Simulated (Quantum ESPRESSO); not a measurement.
# HfPbO3 (Pm-3m): modes at Γ and the response to a field, part 3 of 3

Aim: the zone-centre modes of HfPbO3 (Pm-3m).

Quantum ESPRESSO 7.5; DFT LDA, scalar-relativistic, plane waves, PseudoDojo norm-conserving pseudopotentials.

So far. Step 5 (Zone-centre response): The acoustic modes at Γ come out as far as 1.6 cm⁻¹ from zero, where they should vanish, a small numerical error; the Born charges miss their sum rule by 0.0014 e, which is good. The lowest optical mode is imaginary, 120i cm⁻¹, an instability at this level and on this k mesh. Step 6 (Zone-centre analysis): The rule moves no optical mode by more than 0.2 cm⁻¹. The relaxed cell has a = 4.063 Å (conventional setting).

## Step 7: Sum rules set otherwise: a sum rule for molecules or wires on a crystal

This rule also removes rotations, which suits wires and not a crystal; it is tried to see the harm.

dynmat.in reads:

```
&INPUT
  fildyn = 'g.dyn'
  asr    = 'one-dim'
  fileig = 'dynmat.eig'
  lperm  = .true.
/
```

Launch:

```sh
$ dynmat.x -in dynmat.in > dynmat.out
```

Log:

```text
[banner, memory and clock lines left out]
Program DYNMAT v.7.5

     Reading Dynamical Matrix from file g.dyn
     ...Force constants read
     ...epsilon and Z* read
asr rotation axis in 1D system=    3
     Acoustic Sum Rule: || Z*(ASR) - Z*(orig)|| =    1.282823E+00
     Acoustic Sum Rule: ||dyn(ASR) - dyn(orig)||=    1.492214E-01
     A direction for q was not specified:TO-LO splitting will be absent

     Polarizability (A^3 units)
     multiply by 0.346719 for Clausius-Mossotti correction
        30.177199    0.000000    0.000000
         0.000000   30.177199    0.000000
         0.000000    0.000000   30.177199

     IR activities are in (D/A)^2/amu units

# mode   [cm-1]    [THz]      IR
    1   -143.73   -4.3089   27.0302
    2   -119.47   -3.5816   22.8247
    3   -119.47   -3.5816   22.8247
    4     -0.00   -0.0000    0.0000
    5      0.00    0.0000    0.0000
    6      0.00    0.0000    0.0000
    7      0.00    0.0000    0.0000
    8    109.81    3.2920    0.0000
    9    109.81    3.2920    0.0000
   10    144.14    4.3213   11.3139
   11    144.14    4.3213   11.3139
   12    200.42    6.0084    6.0012
   13    559.88   16.7847   18.4584
   14    596.35   17.8781   20.3488
   15    596.35   17.8781   20.3488

Electronic dielectric permittivity tensor (relative, adimensional)
         6.652552    0.000000    0.000000
         0.000000    6.652552    0.000000
         0.000000    0.000000    6.652552

 ... with zone-center polar mode contributions
        19.528667    6.254213   -0.000000
         6.254213   19.528667    0.000000
        -0.000000    0.000000   25.782880

[end of the log left out, with the tail of the file of modes that dynmat.x writes under the same name]
```

The job ended after 0.45 s (1 thread of Arm Neoverse V1, shared host).

The run ended normally, but on settings that are not sound.

The fault: a sum rule for molecules or wires on a crystal; 1 optical mode is projected out to zero frequency, as if it were a rotation.

For a crystal the rule has to be 'simple' or 'crystal'.

Zone-centre frequencies as printed; negative means imaginary. Modes:

| mode | frequency (cm⁻¹) |
| --- | --- |
| 1 | -143.7 |
| 2 | -119.5 |
| 3 | -119.5 |
| 4 | 0 |
| 5 | 0 |
| 6 | 0 |
| 7 | 0 |
| 8 | 109.8 |
| 9 | 109.8 |
| 10 | 144.1 |
| 11 | 144.1 |
| 12 | 200.4 |
| 13 | 559.9 |
| 14 | 596.4 |
| 15 | 596.4 |

## Step 8: Sum rules set otherwise (asr crystal)

The rule can be imposed in more than one way; the choices should agree where the raw error is small.

dynmat.in reads:

```
&INPUT
  fildyn = 'g.dyn'
  asr    = 'crystal'
  fileig = 'dynmat.eig'
  lperm  = .true.
/
```

Launch:

```sh
$ dynmat.x -in dynmat.in > dynmat.out
```

Log:

```text
[banner, memory and clock lines left out]
Program DYNMAT v.7.5

     Reading Dynamical Matrix from file g.dyn
     ...Force constants read
     ...epsilon and Z* read
     Acoustic Sum Rule: || Z*(ASR) - Z*(orig)|| =    1.070949E-03
     Acoustic Sum Rule: ||dyn(ASR) - dyn(orig)||=    6.239674E-05
     A direction for q was not specified:TO-LO splitting will be absent

     Polarizability (A^3 units)
     multiply by 0.346719 for Clausius-Mossotti correction
        30.177199    0.000000    0.000000
         0.000000   30.177199    0.000000
         0.000000    0.000000   30.177199

     IR activities are in (D/A)^2/amu units

# mode   [cm-1]    [THz]      IR
    1   -119.47   -3.5816   22.8247
    2   -119.47   -3.5816   22.8247
    3   -119.47   -3.5816   22.8247
    4     -0.00   -0.0000    0.0000
    5      0.00    0.0000    0.0000
    6      0.00    0.0000    0.0000
    7    109.81    3.2920    0.0000
    8    109.81    3.2920    0.0000
    9    109.81    3.2920    0.0000
   10    144.14    4.3213   11.3139
   11    144.14    4.3213   11.3139
   12    144.14    4.3213   11.3139
   13    596.35   17.8781   20.3488
   14    596.35   17.8781   20.3488
   15    596.35   17.8781   20.3488

Electronic dielectric permittivity tensor (relative, adimensional)
         6.652552    0.000000    0.000000
         0.000000    6.652552    0.000000
         0.000000    0.000000    6.652552

 ... with zone-center polar mode contributions
        25.782880    0.000000   -0.000000
         0.000000   25.782880   -0.000000
        -0.000000   -0.000000   25.782880

[end of the log left out, with the tail of the file of modes that dynmat.x writes under the same name]
```

It took 0.45 s on 1 thread.

Zone-centre frequencies as printed; negative means imaginary. Modes:

| mode | frequency (cm⁻¹) |
| --- | --- |
| 1 | -119.5 |
| 2 | -119.5 |
| 3 | -119.5 |
| 4 | 0 |
| 5 | 0 |
| 6 | 0 |
| 7 | 109.8 |
| 8 | 109.8 |
| 9 | 109.8 |
| 10 | 144.1 |
| 11 | 144.1 |
| 12 | 144.1 |
| 13 | 596.4 |
| 14 | 596.4 |
| 15 | 596.4 |

Against the first rule no mode moves by more than 0.2 cm⁻¹.

## Step 9: The LO-TO splitting (1 0 0)

A longitudinal polar mode sets up a macroscopic field that stiffens it; the term hangs on the direction from which q goes to zero.

dynmat.in reads:

```
&INPUT
  fildyn = 'g.dyn'
  asr    = 'simple'
  fileig = 'dynmat.eig'
  q(1)   = 1.0
  q(2)   = 0.0
  q(3)   = 0.0
/
```

Launch:

```sh
$ dynmat.x -in dynmat.in > dynmat.out
```

Log:

```text
[banner, memory and clock lines left out]
Program DYNMAT v.7.5

     Reading Dynamical Matrix from file g.dyn
     ...Force constants read
     ...epsilon and Z* read

     Polarizability (A^3 units)
     multiply by 0.346719 for Clausius-Mossotti correction
        30.177199    0.000000    0.000000
         0.000000   30.177199    0.000000
         0.000000    0.000000   30.177199

     IR activities are in (D/A)^2/amu units

# mode   [cm-1]    [THz]      IR
    1   -119.45   -3.5810   22.8213
    2   -119.45   -3.5810   22.8213
    3      0.00    0.0000    0.0000
    4      0.00    0.0000    0.0000
    5      0.00    0.0000    0.0000
    6     82.80    2.4822    0.3992
    7    109.96    3.2966    0.0000
    8    109.96    3.2966    0.0000
    9    109.96    3.2966    0.0000
   10    144.16    4.3217   11.3186
   11    144.16    4.3217   11.3186
   12    340.54   10.2090   14.8484
   13    596.37   17.8786   20.3475
   14    596.37   17.8786   20.3475
   15    706.92   21.1928   39.2396

[end of the log left out, with the tail of the file of modes that dynmat.x writes under the same name]
```

Wall time 0.45 s (1 thread).

Read from the output:

```yaml
highest_mode_moved_by_the_lo_to_term: 706.9 cm⁻¹
```

Zone-centre frequencies as printed; negative means imaginary. Modes:

| mode | frequency (cm⁻¹) |
| --- | --- |
| 1 | -119.5 |
| 2 | -119.5 |
| 3 | 0 |
| 4 | 0 |
| 5 | 0 |
| 6 | 82.8 |
| 7 | 110 |
| 8 | 110 |
| 9 | 110 |
| 10 | 144.2 |
| 11 | 144.2 |
| 12 | 340.5 |
| 13 | 596.4 |
| 14 | 596.4 |
| 15 | 706.9 |

The field moves 3 modes; the highest of them now lies at 707 cm⁻¹, where the highest that moved away lay at 596.

## Step 10: Outcome

| Property | Result |
| --- | --- |
| space group after relaxation | Pm-3m |
| volume per atom | 13.4 Å³ |
| gap on the k-mesh | 2.41 eV |
| highest optical zone-centre mode (no LO-TO term) | 596.4 cm⁻¹ |
| lowest optical zone-centre mode | -119.5 cm⁻¹ |
| highest mode moved by the LO-TO term | 706.9 cm⁻¹ |
| mean high-frequency dielectric constant | 6.65 |
| largest Born charge in size (third of the trace) | 5.70 e |
| imaginary optical modes at the zone centre (no q mesh in this session) | yes |

At the LDA level the optical modes of HfPbO3 (Pm-3m) at the zone centre (no LO-TO term) run from 119i to 596 cm⁻¹, so the structure is a saddle point, with 3 modes beyond 10i cm⁻¹ there. Along the directions run, the highest mode that the macroscopic field moves lies at 707 cm⁻¹. Of the 12 optical modes, 9 are infrared active alone and 3 are silent. These are harmonic frequencies at zero temperature: anharmonic shifts and linewidths and thermal expansion are left out. Spin-orbit coupling is left out, which can matter for the heavy elements here. The structure comes from a database and need not be the phase that is stable at ambient conditions.

[Host names and launcher messages were left out of these logs when they were recorded.]

[Logs are printed without paths, hosts, clocks, repeated set-up lines and the standing remarks that a program may print on its own settings, such as how far it seeks lower states.]

[Hosts, paths, dates, database ids (printed as entryN), source tags and the programs' standing remarks are cut or masked in the printed files.]
